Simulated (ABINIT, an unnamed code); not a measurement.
# HfS2 (P-3m1): third-order response, part 3 of 4

Aim: Raman and infrared lines of HfS2 (P-3m1).

ABINIT 10.8.3; DFT LDA, scalar-relativistic, plane waves, PseudoDojo norm-conserving pseudopotentials.

So far, mean static dielectric constant: step 7 (zone-centre analysis) 34.4. The relaxed cell has a = 3.550, c = 5.676 Å (conventional setting).

### 8. Sum rules set otherwise (asr 0)

Without the rule the raw error of the acoustic modes shows.

Input file anaddb.abi:

```
ddb_filepath "gamma_DDB"
output_file "anaddb.abo"
outdata_prefix "anaddb"
asr 0
chneut 0
enunit 2
eivec 1
nph1l 1
qph1l 0.0 0.0 0.0 1.0
dieflag 1
nph2l 3
qph2l 
    1.0 0.0 0.0 0.0
    0.0 0.0 1.0 0.0
    1.0 1.0 1.0 0.0
nlflag 1
ramansr 1
alphon 1
prtmbm 1
```

Input file mrgddb.in:

```
gamma_DDB
merged
3
dfpt_gammao_DS2_DDB
dfpt_gammao_DS3_DDB
gso_DDB
```

On the command line:

```console
> mrgddb < mrgddb.in > mrgddb.log
> OMP_NUM_THREADS=1 anaddb anaddb.abi > anaddb.log
```

anaddb.abo, the main output file:

```text
[banners, grids, parts of the stress and lines that vanish by symmetry left out]
-outvars_anaddb: echo values of input variables ----------------------

 Flags :
[...]
Dielectric Tensor and Effective Charges
[...]
Effective charge tensors after
[...]
1          1        0.000000000       -0.000000000       -0.000000000
[...]
1          2        0.000000000       -0.000000000       -0.000000000
[...]
1          3        0.000000000       -0.000000000       -0.000000000
[...]
2          1       -0.000000000       -0.062309431        0.001207897
[...]
2          2       -0.062309431        0.000000000       -0.000000000
[...]
2          3       -0.208396335        0.000000000       -0.000000000
[...]
3          1        0.000000000        0.062309431       -0.001207897
[...]
3          2        0.062309431        0.000000000       -0.000000000
[...]
3          3        0.208396335       -0.000000000        0.000000001
[...]
Phonon wavevector (reduced coordinates) :  0.00000  0.00000  0.00000
 Phonon energies in Hartree :
[...]
Phonon energies in meV     :
-  2.188575E-02  2.784376E-02  2.784387E-02  1.919381E+01  1.919381E+01
-  3.285201E+01  3.285201E+01  3.827285E+01  4.148918E+01
 Phonon frequencies in cm-1    :
-  1.765205E-01  2.245751E-01  2.245759E-01  1.548085E+02  1.548085E+02
-  2.649693E+02  2.649693E+02  3.086913E+02  3.346328E+02
 Phonon frequencies in Thz     :
-  5.291951E-03  6.732591E-03  6.732617E-03  4.641041E+00  4.641041E+00
-  7.943580E+00  7.943580E+00  9.254333E+00  1.003204E+01
 Phonon energies in Kelvin  :
-  2.539736E-01  3.231134E-01  3.231147E-01  2.227349E+02  2.227349E+02
-  3.812317E+02  3.812317E+02  4.441379E+02  4.814619E+02
[...]
-  1  0.00000000E+00  0.00000000E+00  1.50367791E-03
-     0.00000000E+00  0.00000000E+00  0.00000000E+00
-  2  0.00000000E+00  0.00000000E+00  1.50367844E-03
-     0.00000000E+00  0.00000000E+00  0.00000000E+00
-  3  0.00000000E+00  0.00000000E+00  1.50367844E-03
-     0.00000000E+00  0.00000000E+00  0.00000000E+00
[...]
-  1  0.00000000E+00  1.50367660E-03  0.00000000E+00
-     0.00000000E+00  0.00000000E+00  0.00000000E+00
-  2  0.00000000E+00  1.50368209E-03  0.00000000E+00
-     0.00000000E+00  0.00000000E+00  0.00000000E+00
-  3  0.00000000E+00  1.50368209E-03  0.00000000E+00
-     0.00000000E+00  0.00000000E+00  0.00000000E+00
[...]
-  1  1.50367660E-03  0.00000000E+00  0.00000000E+00
-     0.00000000E+00  0.00000000E+00  0.00000000E+00
-  2  1.50368209E-03  0.00000000E+00  0.00000000E+00
-     0.00000000E+00  0.00000000E+00  0.00000000E+00
-  3  1.50368209E-03  0.00000000E+00  0.00000000E+00
-     0.00000000E+00  0.00000000E+00  0.00000000E+00
[...]
-  1  0.00000000E+00 -9.01335495E-04  0.00000000E+00
-     0.00000000E+00  0.00000000E+00  0.00000000E+00
[...]
-     0.00000000E+00  0.00000000E+00  0.00000000E+00
[...]
-     0.00000000E+00  0.00000000E+00  0.00000000E+00
[...]
-     0.00000000E+00  0.00000000E+00  0.00000000E+00
[...]
-     0.00000000E+00  0.00000000E+00  0.00000000E+00
[...]
-     1         -0.000000     0.000000     0.005311     0.005311
-     2          0.000000    -0.056900    -0.000000     0.056900
-     3         -0.056900     0.000000     0.000000     0.056900
-     4          6.626733     0.000000    -0.000000     6.626733
-     5         -0.000000     6.626733     0.000000     6.626733
-     6         -0.000000     0.000000    -0.000000     0.000000
-     7         -0.000000     0.000000    -0.000000     0.000000
[...]
-   1     Real    0.0000E+00  0.0000E+00  1.9131E-10  0.0000E+00  0.0000E+00  0.0000E+00  1.9131E-10
[...]
-   2     Real    0.0000E+00  2.1961E-08  0.0000E+00  0.0000E+00  0.0000E+00  0.0000E+00  2.1961E-08
[...]
-   3     Real    2.1961E-08  0.0000E+00  0.0000E+00  0.0000E+00  0.0000E+00  0.0000E+00  2.1961E-08
[...]
-   4     Real    5.8836E-04  0.0000E+00  0.0000E+00  0.0000E+00  0.0000E+00  0.0000E+00  5.8836E-04
[...]
-   5     Real    0.0000E+00  5.8836E-04  0.0000E+00  0.0000E+00  0.0000E+00  0.0000E+00  5.8836E-04
[...]
-   6     Real    0.0000E+00  0.0000E+00  0.0000E+00  0.0000E+00  0.0000E+00  0.0000E+00  0.0000E+00
[...]
-   7     Real    0.0000E+00  0.0000E+00  0.0000E+00  0.0000E+00  0.0000E+00  0.0000E+00  0.0000E+00
[...]
Phonon at Gamma, with non-analyticity in the
[...]
Phonon energies in Hartree :
[...]
Phonon energies in meV     :
-  2.188575E-02  2.784376E-02  1.043833E-01  1.919381E+01  3.285201E+01
[...]
Phonon frequencies in cm-1    :
-  1.765205E-01  2.245751E-01  8.419081E-01  1.548085E+02  2.649693E+02
[...]
Phonon frequencies in Thz     :
-  5.291951E-03  6.732591E-03  2.523977E-02  4.641041E+00  7.943580E+00
[...]
Phonon energies in Kelvin  :
-  2.539736E-01  3.231134E-01  1.211318E+00  2.227349E+02  3.812317E+02
[...]
Phonon at Gamma, with non-analyticity in the
[...]
Phonon energies in Hartree :
[...]
Phonon energies in meV     :
-  2.784376E-02  2.784387E-02  3.242519E-02  1.919381E+01  1.919381E+01
[...]
Phonon frequencies in cm-1    :
-  2.245751E-01  2.245759E-01  2.615268E-01  1.548085E+02  1.548085E+02
[...]
Phonon frequencies in Thz     :
-  6.732591E-03  6.732617E-03  7.840376E-03  4.641041E+00  4.641041E+00
[...]
Phonon energies in Kelvin  :
-  3.231134E-01  3.231147E-01  3.762787E-01  2.227349E+02  2.227349E+02
[...]
-  2  2.92470830E-03  0.00000000E+00  0.00000000E+00
[...]
-  3 -2.92470830E-03  0.00000000E+00  0.00000000E+00
[...]
-         0.000000000      -0.000000000      -0.000000000
-         0.000000000      -0.000000000       0.000000000
[...]
-         0.000000000      -0.000000000      -0.000000000
-        -0.000000000       0.000000000      -0.000000000
-        -0.000000000      -0.000000000      -0.000000000
[...]
-         0.007451540      -0.000000061       0.000000001
[...]
Phonon at Gamma, with non-analyticity in the
[...]
Phonon energies in Hartree :
[...]
Phonon energies in meV     :
-  2.191420E-02  2.784381E-02  1.010539E-01  1.919381E+01  3.285201E+01
-  3.285201E+01  3.329149E+01  3.969505E+01  4.148918E+01
 Phonon frequencies in cm-1    :
-  1.767499E-01  2.245755E-01  8.150543E-01  1.548085E+02  2.649693E+02
-  2.649693E+02  2.685140E+02  3.201622E+02  3.346328E+02
 Phonon frequencies in Thz     :
-  5.298830E-03  6.732604E-03  2.443471E-02  4.641041E+00  7.943580E+00
-  7.943580E+00  8.049847E+00  9.598221E+00  1.003204E+01
 Phonon energies in Kelvin  :
-  2.543037E-01  3.231140E-01  1.172681E+00  2.227349E+02  3.812317E+02
-  3.812317E+02  3.863317E+02  4.606420E+02  4.814619E+02
[...]
-  2  2.92470830E-03  0.00000000E+00  0.00000000E+00
[...]
-  3 -2.92470830E-03  0.00000000E+00  0.00000000E+00
[...]
-        -0.007451540       0.000000006       0.000000000
-         0.000144452       0.000000000      -0.000000000
[...]
Direction                     Dielectric constant
[...]
0.00000   0.00000   1.00000      7.44028846
   1.00000   1.00000   1.00000     34.68355586
-
```

Numbers from this step:

- mean static dielectric constant: 34.68

Zone-centre frequencies as printed; negative means imaginary. Modes:

```csv
mode,frequency (cm⁻¹)
1,0.18
2,0.22
3,0.22
4,154.8
5,154.8
6,265
7,265
8,308.7
9,334.6
```

(Part 3 of 4 ends here.)

[Host names and launcher messages were left out of these logs when they were recorded.]

[Logs are printed without paths, hosts, clocks, repeated set-up lines and the standing remarks that a program may print on its own settings, such as how far it seeks lower states.]

[Hosts, paths, dates, database ids (printed as entryN), source tags and the programs' standing remarks are cut or masked in the printed files.]
